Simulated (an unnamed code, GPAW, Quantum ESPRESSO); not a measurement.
# Bands by layer and vacuum level of monolayer T-PtSe2, part 6 of 9

How far below the vacuum do the levels of monolayer T-PtSe2 lie, and where along the normal do they sit?

From the literature, measured:
- Band energy, valence band maximum of the first layer, energy below the Fermi level: 1.47 eV (scanning tunnelling spectroscopy; MBE-grown first layer on HOPG; 77 K; Relative to the Fermi level, which depends on substrate and doping; not an intrinsic band energy). “Precise Layer-Dependent Electronic Structure of MBE-Grown PtSe2”, 2021, arxiv:2105.03334.
- Work function, average local work function of 1H domains: 4.82 eV (STM I(z) spectroscopy; 1H domains in patterned 1H/1T monolayer on Pt(111); Local work function from STM I(z) spectra, averaged over small 1H domains in a patterned, Se-deficient 1H/1T film on Pt(111); free-standing 1H unstable.). “Intrinsically patterned two-dimensional materials for selective adsorption of molecules and nanoclusters”, 2020, arxiv:2004.02433.
- Band energy, conduction band minimum above the Fermi level, 1 ML: 0.24 eV (scanning tunnelling spectroscopy; MBE-grown monolayer islands on bilayer graphene; relative to Fermi level, set by substrate work function and charge transfer from graphene; average over islands). “Atomic-layer controlled THz Spintronic emission from Epitaxially grown Two dimensional PtSe2/ferromagnet heterostructures”, 2023, arxiv:2305.06895.

unnamed code, Quantum ESPRESSO 7.5 and GPAW 26.7.0; DFT, PBEsol, plane-wave PAW, default files, scalar-relativistic (the session's first sound run).

So far, gap on the k-mesh (eV): step 3 (relaxation, PBEsol) 1.68; step 4 (bands by layer, PBEsol) 1.40; step 5 (with spin–orbit coupling, PBEsol spin-orbit) 1.26; step 6 (with LDA) 1.35; step 7 (the same cell in Quantum ESPRESSO) 1.40.

## Step 9: Projected DOS and spectra

Level of this step: DFT, PBEsol, plane waves, ultrasoft GBRV pseudopotentials, scalar-relativistic (Quantum ESPRESSO).

projwfc.x splits the states by atom and shell, which the spectra need, since each shell has its own cross section.

projwfc.in reads:

```
&projwfc
  prefix = 'pes'
  outdir = './tmp'
  filpdos = 'pes'
  ngauss = 0
  degauss = 0.00882
  DeltaE = 0.05
  Emin = -30.29
  Emax = 11.71
/
```

Run with:

```
> OMP_NUM_THREADS=1 mpirun -n 4 projwfc.x -in projwfc.in > projwfc.out
```

The program printed:

```text
[banner, memory and clock lines left out]
Program PROJWFC v.7.5 starts

          URL

     ./tmp/pes.save/

     IMPORTANT: XC functional enforced from input :
     Exchange-correlation= PBESOL
                           (   1   4  10   8   0   0   0)
     Any further DFT definition will be discarded
     Please, verify this is what you really want

     negative rho (up, down):  1.737E-01 0.000E+00

     Gaussian broadening (read from input): ngauss,degauss=   0    0.008820

     Calling projwave ....
     one sub-group per band group will be used

     linear algebra parallelized on   4 procs

  Problem Sizes
  natomwfc =           20
  nx       =           10
  nbnd     =           22
  nkstot   =           19
  npwx     =         1572
  nkb      =           54

     Atomic states used for projection
     (read from pseudopotential files):

     state #   1: atom   1 (Se ), wfc  1 (l=0 m= 1)
     state #   2: atom   1 (Se ), wfc  2 (l=1 m= 1)
     state #   3: atom   1 (Se ), wfc  2 (l=1 m= 2)
     state #   4: atom   1 (Se ), wfc  2 (l=1 m= 3)
     state #   5: atom   2 (Pt ), wfc  1 (l=1 m= 1)
     state #   6: atom   2 (Pt ), wfc  1 (l=1 m= 2)
     state #   7: atom   2 (Pt ), wfc  1 (l=1 m= 3)
     state #   8: atom   2 (Pt ), wfc  2 (l=2 m= 1)
     state #   9: atom   2 (Pt ), wfc  2 (l=2 m= 2)
     state #  10: atom   2 (Pt ), wfc  2 (l=2 m= 3)
     state #  11: atom   2 (Pt ), wfc  2 (l=2 m= 4)
     state #  12: atom   2 (Pt ), wfc  2 (l=2 m= 5)
     state #  13: atom   2 (Pt ), wfc  3 (l=0 m= 1)
     state #  14: atom   2 (Pt ), wfc  4 (l=1 m= 1)
     state #  15: atom   2 (Pt ), wfc  4 (l=1 m= 2)
     state #  16: atom   2 (Pt ), wfc  4 (l=1 m= 3)
     state #  17: atom   3 (Se ), wfc  1 (l=0 m= 1)
     state #  18: atom   3 (Se ), wfc  2 (l=1 m= 1)
     state #  19: atom   3 (Se ), wfc  2 (l=1 m= 2)
     state #  20: atom   3 (Se ), wfc  2 (l=1 m= 3)

 k =   0.0000000000  0.0000000000  0.0000000000
==== e(   1) =   -54.00152 eV ====
     psi = 0.496*[#   6]+0.496*[#   7]+0.003*[#  15]+0.003*[#  16]
    |psi|^2 = 1.000
==== e(   2) =   -54.00152 eV ====
     psi = 0.496*[#   6]+0.496*[#   7]+0.003*[#  15]+0.003*[#  16]
    |psi|^2 = 1.000
==== e(   3) =   -53.91096 eV ====
     psi = 0.997*[#   5]
    |psi|^2 = 1.000
==== e(   4) =   -15.39256 eV ====
     psi = 0.324*[#  13]+0.318*[#   1]+0.318*[#  17]+0.016*[#   2]+0.016*[#  18]
          +0.007*[#   8]
    |psi|^2 = 0.999
==== e(   5) =   -13.41598 eV ====
     psi = 0.362*[#   1]+0.362*[#  17]+0.272*[#  14]+0.002*[#   5]
    |psi|^2 = 0.998
==== e(   6) =    -6.50577 eV ====
     psi = 0.267*[#  11]+0.267*[#  12]+0.091*[#   9]+0.091*[#  10]+0.070*[#   3]
          +0.070*[#   4]+0.070*[#  19]+0.070*[#  20]
    |psi|^2 = 0.996
==== e(   7) =    -6.50577 eV ====
     psi = 0.267*[#  11]+0.267*[#  12]+0.091*[#   9]+0.091*[#  10]+0.070*[#   3]
          +0.070*[#   4]+0.070*[#  19]+0.070*[#  20]
    |psi|^2 = 0.996
==== e(   8) =    -6.34715 eV ====
     psi = 0.432*[#   8]+0.238*[#   2]+0.238*[#  18]+0.040*[#   1]+0.040*[#  17]
          +0.007*[#  13]
    |psi|^2 = 0.995
==== e(   9) =    -4.13624 eV ====
     psi = 0.365*[#   9]+0.365*[#  10]+0.131*[#  11]+0.131*[#  12]
    |psi|^2 = 0.994
==== e(  10) =    -4.13624 eV ====
     psi = 0.365*[#   9]+0.365*[#  10]+0.131*[#  11]+0.131*[#  12]
    |psi|^2 = 0.994
==== e(  11) =    -2.37769 eV ====
     psi = 0.531*[#   8]+0.154*[#   2]+0.154*[#  18]+0.087*[#  13]+0.034*[#   1]
          +0.034*[#  17]
    |psi|^2 = 0.993
==== e(  12) =    -1.78049 eV ====
     psi = 0.455*[#   2]+0.455*[#  18]+0.057*[#  14]+0.014*[#   1]+0.014*[#  17]

    |psi|^2 = 0.995
==== e(  13) =    -1.24746 eV ====
     psi = 0.235*[#   3]+0.235*[#   4]+0.235*[#  19]+0.235*[#  20]+0.028*[#  15]
          +0.028*[#  16]
    |psi|^2 = 0.996
==== e(  14) =    -1.24746 eV ====
     psi = 0.235*[#   3]+0.235*[#   4]+0.235*[#  19]+0.235*[#  20]+0.028*[#  15]
          +0.028*[#  16]
    |psi|^2 = 0.996
==== e(  15) =     1.86694 eV ====
     psi = 0.179*[#   3]+0.179*[#   4]+0.179*[#  19]+0.179*[#  20]+0.099*[#  11]
          +0.099*[#  12]+0.040*[#   9]+0.040*[#  10]
    |psi|^2 = 0.993
==== e(  16) =     1.86694 eV ====
     psi = 0.179*[#   3]+0.179*[#   4]+0.179*[#  19]+0.179*[#  20]+0.099*[#  11]
          +0.099*[#  12]+0.040*[#   9]+0.040*[#  10]
    |psi|^2 = 0.993
[...]
psi = 0.294*[#  13]+0.053*[#   1]+0.053*[#  17]+0.044*[#   2]+0.044*[#  18]
          +0.005*[#   8]
[...]
psi = 0.077*[#  14]+0.019*[#   1]+0.019*[#  17]+0.007*[#   2]+0.007*[#  18]

[...]
psi = 0.118*[#  13]+0.021*[#   1]+0.021*[#  17]+0.017*[#   2]+0.017*[#  18]
          +0.004*[#   8]
[...]
psi = 0.383*[#  14]+0.070*[#   1]+0.070*[#  17]+0.027*[#   2]+0.027*[#  18]

[...]
psi = 0.122*[#  13]+0.023*[#   1]+0.023*[#  17]+0.017*[#   2]+0.017*[#  18]
          +0.011*[#   8]
[...]
psi = 0.128*[#  14]+0.020*[#   1]+0.020*[#  17]+0.006*[#   2]+0.006*[#  18]

[...]
k =   0.0000000000  0.0962250449  0.0000000000
[...]
psi = 0.497*[#   6]+0.497*[#   7]+0.002*[#  15]+0.002*[#  16]
[...]
psi = 0.496*[#   6]+0.496*[#   7]+0.003*[#  15]+0.003*[#  16]
[...]
psi = 0.997*[#   5]
[...]
+0.015*[#   2]+0.015*[#  18]+0.006*[#   8]+0.001*[#   3]+0.001*[#   4]
          +0.001*[#  19]+0.001*[#  20]
[...]
+0.002*[#  11]+0.002*[#  12]+0.002*[#   5]
[...]
+0.070*[#   4]+0.070*[#  19]+0.070*[#  20]+0.012*[#  14]+0.008*[#   2]
          +0.008*[#  18]
[...]
+0.070*[#   4]+0.070*[#  19]+0.070*[#  20]
[...]
+0.009*[#  13]
[...]
+0.010*[#   4]+0.010*[#  19]+0.010*[#  20]+0.003*[#   8]+0.001*[#  13]
          +0.001*[#   1]+0.001*[#  17]
[...]
+0.007*[#   4]+0.007*[#  19]+0.007*[#  20]
[...]
+0.041*[#   4]+0.041*[#  19]+0.041*[#  20]+0.037*[#   1]+0.037*[#  17]
          +0.006*[#   9]+0.006*[#  10]+0.004*[#  11]+0.004*[#  12]+0.002*[#  15]
          +0.002*[#  16]
[...]
+0.006*[#  11]+0.006*[#  12]+0.003*[#   3]+0.003*[#   4]+0.003*[#  19]
          +0.003*[#  20]
[...]
+0.061*[#   2]+0.061*[#  18]+0.017*[#  15]+0.017*[#  16]+0.008*[#  11]
          +0.008*[#  12]+0.005*[#   9]+0.005*[#  10]+0.001*[#  13]
[...]
+0.030*[#  16]+0.011*[#  11]+0.011*[#  12]+0.006*[#   9]+0.006*[#  10]

[...]
+0.069*[#   4]+0.069*[#  19]+0.069*[#  20]
[...]
+0.013*[#   2]+0.013*[#  18]+0.011*[#  11]+0.011*[#  12]
[...]
+0.008*[#  19]+0.008*[#  20]+0.001*[#  11]+0.001*[#  12]
[...]
k =   0.0000000000 -0.5773502691  0.0000000000
[...]
psi = 0.495*[#   6]+0.495*[#   7]+0.002*[#   2]+0.002*[#  18]
[...]
+0.002*[#   2]+0.002*[#  18]+0.002*[#   6]+0.002*[#   7]
[...]
+0.018*[#  19]+0.018*[#  20]+0.007*[#   9]+0.007*[#  10]
[...]
+0.023*[#  17]+0.002*[#   5]+0.002*[#   6]+0.002*[#   7]
[...]
psi = 0.420*[#  11]+0.420*[#  12]+0.079*[#   9]+0.079*[#  10]
[...]
+0.011*[#   3]+0.011*[#   4]+0.011*[#  19]+0.011*[#  20]
[...]
+0.025*[#  20]+0.023*[#   1]+0.023*[#  17]+0.006*[#  13]
[...]
psi = 0.009*[#  14]+0.004*[#  15]+0.004*[#  16]
[...]
k =   0.0833333333  0.1443375673  0.0000000000
[...]
psi = 0.497*[#   6]+0.497*[#   7]
[...]
psi = 0.496*[#   6]+0.496*[#   7]+0.003*[#  15]+0.003*[#  16]
[...]
psi = 0.997*[#   5]
[...]
k =   0.0833333333  0.2405626121  0.0000000000
[...]
psi = 0.497*[#   6]+0.497*[#   7]
[...]
psi = 0.996*[#   5]
[...]
k =   0.0833333333  0.3367876570  0.0000000000
[...]
psi = 0.497*[#   6]+0.497*[#   7]+0.001*[#   2]+0.001*[#  18]
[...]
psi = 0.995*[#   5]
[...]
k =   0.0833333333  0.4330127019  0.0000000000
[...]
psi = 0.496*[#   6]+0.496*[#   7]+0.002*[#   2]+0.002*[#  18]
[...]
k =   0.0833333333  0.5292377467  0.0000000000
[...]
psi = 0.495*[#   6]+0.495*[#   7]+0.002*[#   2]+0.002*[#  18]
[...]
psi = 0.004*[#  13]+0.001*[#   9]+0.001*[#  10]
[...]
k =   0.1666666667  0.2886751346  0.0000000000
[...]
psi = 0.497*[#   6]+0.497*[#   7]+0.001*[#   2]+0.001*[#  18]
[...]
psi = 0.995*[#   5]
[...]
k =   0.1666666667  0.3849001794  0.0000000000
[...]
psi = 0.496*[#   6]+0.496*[#   7]+0.002*[#   2]+0.002*[#  18]
[...]
k =   0.1666666667  0.4811252243  0.0000000000
[...]
psi = 0.496*[#   6]+0.496*[#   7]+0.002*[#   2]+0.002*[#  18]
[...]
k =   0.1666666667  0.5773502691  0.0000000000
[...]
psi = 0.495*[#   6]+0.495*[#   7]+0.002*[#   2]+0.002*[#  18]
[...]
+0.002*[#  18]+0.002*[#   6]+0.002*[#   7]
[...]
+0.006*[#   2]+0.006*[#  18]+0.004*[#  14]
[...]
+0.003*[#  10]+0.001*[#  11]+0.001*[#  12]
[...]
k =   0.2500000000  0.4330127019  0.0000000000
[...]
psi = 0.496*[#   6]+0.496*[#   7]+0.002*[#   2]+0.002*[#  18]
[...]
+0.016*[#  18]+0.009*[#  15]+0.009*[#  16]
[...]
+0.022*[#   1]+0.022*[#  17]+0.010*[#  14]
[...]
k =   0.2500000000  0.5292377467  0.0000000000
[...]
psi = 0.496*[#   6]+0.496*[#   7]+0.002*[#   2]+0.002*[#  18]
[...]
+0.004*[#  16]
[...]
+0.003*[#  16]
[...]
+0.001*[#  19]+0.001*[#  20]+0.001*[#   9]+0.001*[#  10]
[...]
+0.007*[#  14]
[...]
+0.017*[#   1]+0.017*[#  17]+0.003*[#   8]+0.002*[#  14]
[...]
+0.002*[#  15]+0.002*[#  16]+0.002*[#  17]+0.002*[#   8]
[...]
+0.009*[#  20]+0.007*[#  13]+0.001*[#   9]+0.001*[#  10]
[...]
+0.001*[#  11]+0.001*[#  12]
[...]
+0.002*[#  18]+0.002*[#  11]+0.002*[#  12]
[...]
k =   0.3333333333  0.5773502691  0.0000000000
[...]
+0.001*[#   4]+0.001*[#  19]+0.001*[#  20]
[...]
+0.001*[#   4]+0.001*[#  19]+0.001*[#  20]
[...]
+0.002*[#  20]
[...]
+0.010*[#   8]
[...]
+0.014*[#  11]+0.014*[#  12]+0.001*[#   6]+0.001*[#   7]
[...]
+0.014*[#  11]+0.014*[#  12]+0.001*[#   6]+0.001*[#   7]
[...]
+0.004*[#  19]+0.004*[#  20]
[...]
+0.036*[#  17]+0.030*[#   9]+0.030*[#  10]+0.004*[#   3]+0.004*[#   4]
          +0.004*[#  19]+0.004*[#  20]
[...]
psi = 0.983*[#   8]+0.008*[#  13]
[...]
+0.003*[#   5]
[...]
+0.114*[#  10]+0.028*[#   3]+0.028*[#   4]+0.028*[#  19]+0.028*[#  20]
          +0.028*[#  15]+0.028*[#  16]+0.011*[#   1]+0.011*[#  17]
[...]
+0.114*[#  10]+0.028*[#   3]+0.028*[#   4]+0.028*[#  19]+0.028*[#  20]
          +0.028*[#  15]+0.028*[#  16]+0.011*[#   1]+0.011*[#  17]
[...]
==== e(  15) =     0.64362 eV ====
     psi = 0.153*[#   2]+0.153*[#  18]+0.110*[#   9]+0.110*[#  10]+0.083*[#   3]
          +0.083*[#   4]+0.083*[#  19]+0.083*[#  20]+0.038*[#  11]+0.038*[#  12]
          +0.015*[#   1]+0.015*[#  17]
    |psi|^2 = 0.964
==== e(  16) =     0.64362 eV ====
     psi = 0.153*[#   2]+0.153*[#  18]+0.110*[#   9]+0.110*[#  10]+0.083*[#   3]
          +0.083*[#   4]+0.083*[#  19]+0.083*[#  20]+0.038*[#  11]+0.038*[#  12]
          +0.015*[#   1]+0.015*[#  17]
    |psi|^2 = 0.964
==== e(  17) =     5.05364 eV ====
     psi = 0.469*[#  13]+0.079*[#   3]+0.079*[#   4]+0.079*[#  19]+0.079*[#  20]
          +0.003*[#   8]
    |psi|^2 = 0.787
==== e(  18) =     7.05864 eV ====
     psi = 0.075*[#  15]+0.075*[#  16]+0.021*[#   2]+0.021*[#  18]+0.018*[#   1]
          +0.018*[#  17]+0.006*[#   3]+0.006*[#   4]+0.006*[#  19]+0.006*[#  20]
          +0.004*[#   9]+0.004*[#  10]
    |psi|^2 = 0.262
==== e(  19) =     7.05864 eV ====
     psi = 0.075*[#  15]+0.075*[#  16]+0.021*[#   2]+0.021*[#  18]+0.018*[#   1]
          +0.018*[#  17]+0.006*[#   3]+0.006*[#   4]+0.006*[#  19]+0.006*[#  20]
          +0.004*[#   9]+0.004*[#  10]
    |psi|^2 = 0.262
==== e(  20) =     7.62754 eV ====
     psi = 0.272*[#  14]+0.011*[#   3]+0.011*[#   4]+0.011*[#  19]+0.011*[#  20]
          +0.002*[#   5]
    |psi|^2 = 0.317
==== e(  21) =     7.70809 eV ====
     psi = 0.124*[#  13]+0.009*[#   3]+0.009*[#   4]+0.009*[#  19]+0.009*[#  20]

    |psi|^2 = 0.162
==== e(  22) =     8.32955 eV ====
     psi = 0.061*[#  15]+0.061*[#  16]+0.007*[#   3]+0.007*[#   4]+0.007*[#  19]
          +0.007*[#  20]+0.007*[#   1]+0.007*[#  17]+0.002*[#  11]+0.002*[#  12]
          +0.001*[#   2]+0.001*[#  18]
    |psi|^2 = 0.171

Lowdin Charges:

     Atom #   1: total charge =   5.5423, s =  1.6156,
     Atom #   1: total charge =   5.5423, p =  3.9268, pz=  1.4492, px=  1.2388, py=  1.2388,
     Atom #   1: total charge =   5.5423, d =  0.0000, dz2=  0.0000, dxz=  0.0000, dyz=  0.0000, dx2-y2=  0.0000, dxy=  0.0000,
     Atom #   2: total charge =  16.8209, s =  0.7295,
     Atom #   2: total charge =  16.8209, p =  7.3711, pz=  2.4425, px=  2.4643, py=  2.4643,
     Atom #   2: total charge =  16.8209, d =  8.7203, dz2=  1.9557, dxz=  1.6238, dyz=  1.6238, dx2-y2=  1.7585, dxy=  1.7585,
     Atom #   3: total charge =   5.5423, s =  1.6156,
     Atom #   3: total charge =   5.5423, p =  3.9268, pz=  1.4492, px=  1.2388, py=  1.2388,
     Atom #   3: total charge =   5.5423, d =  0.0000, dz2=  0.0000, dxz=  0.0000, dyz=  0.0000, dx2-y2=  0.0000, dxy=  0.0000,
     Spilling Parameter:   0.0034
```

Numbers from this step:

| Quantity | Value |
| --- | --- |
| gap from the DOS mesh | 1.395 eV |
| share of occupied states in no projected shell | 0.0041 of the occupied states in the window |

Maxima picked by a test of local sharpness, so broad peaks and shoulders can be missing; peaks within 0.45 eV of a curve's cut are left out. Valence peaks, by row:

```tsv
photon energy (eV)	binding energy (eV)	height (% of the maximum within 13 eV)	main shell	its share (%)
21.2	4.993	100	Pt 5d	52.06
21.2	3.643	89.07	Pt 5d	51.42
21.2	2.293	89.68	Pt 5d	72.81
21.2	1.293	60.24	Se 4p	69.17
21.2	0.193	76.42	Se 4p	86.18
40.8	12.39	18.16	Pt 5d	61.55
40.8	4.993	83.06	Pt 5d	93.07
40.8	3.643	73.37	Pt 5d	92.69
40.8	2.293	100	Pt 5d	96.96
40.8	1.293	32.06	Pt 5d	84.24
40.8	0.743	26.63	Pt 5d	83.44
1487	12.39	67.56	Se 4s	83.46
1487	4.993	89.32	Pt 5d	79.44
1487	3.643	80.5	Pt 5d	77.55
1487	2.293	100	Pt 5d	89
1487	1.343	40.92	Pt 5d	60.54
1487	0.693	34.47	Pt 5d	58.48
1487	0.193	37.61	Se 4p	61.62
8048	12.39	100	Se 4s	89.92
8048	4.943	66.89	Pt 5d	83.53
8048	3.643	61.55	Pt 5d	80.09
8048	2.293	79.48	Pt 5d	88.43
8048	1.343	29.05	Pt 5d	67.34
8048	0.693	23.48	Pt 5d	67.79
8048	0.243	22.93	Pt 5d	51.61
```

Spectra as before, but with a recipe of its own (widths, and in some runs the light), which changes peak heights and what is resolved: Gaussian 0.2 eV, Lorentzian 0.1 eV plus 0 times the binding energy, linear light, analyser at 30°, emission 75° from the normal, Fermi edge at 20 K; some photon energies differ too.

[end of part 6 of 9]

[Logs are printed without paths, hosts, clocks, repeated set-up lines and the standing remarks that a program may print on its own settings, such as how far it seeks lower states.]

[Hosts, paths, dates, database ids (printed as entryN), source tags and the programs' standing remarks are cut or masked in the printed files.]

[Maps of the electrostatic potential energy from the unnamed code leave out the sawtooth potential of an applied field or a dipole correction, so their vacuum need not be flat; work functions include it.]
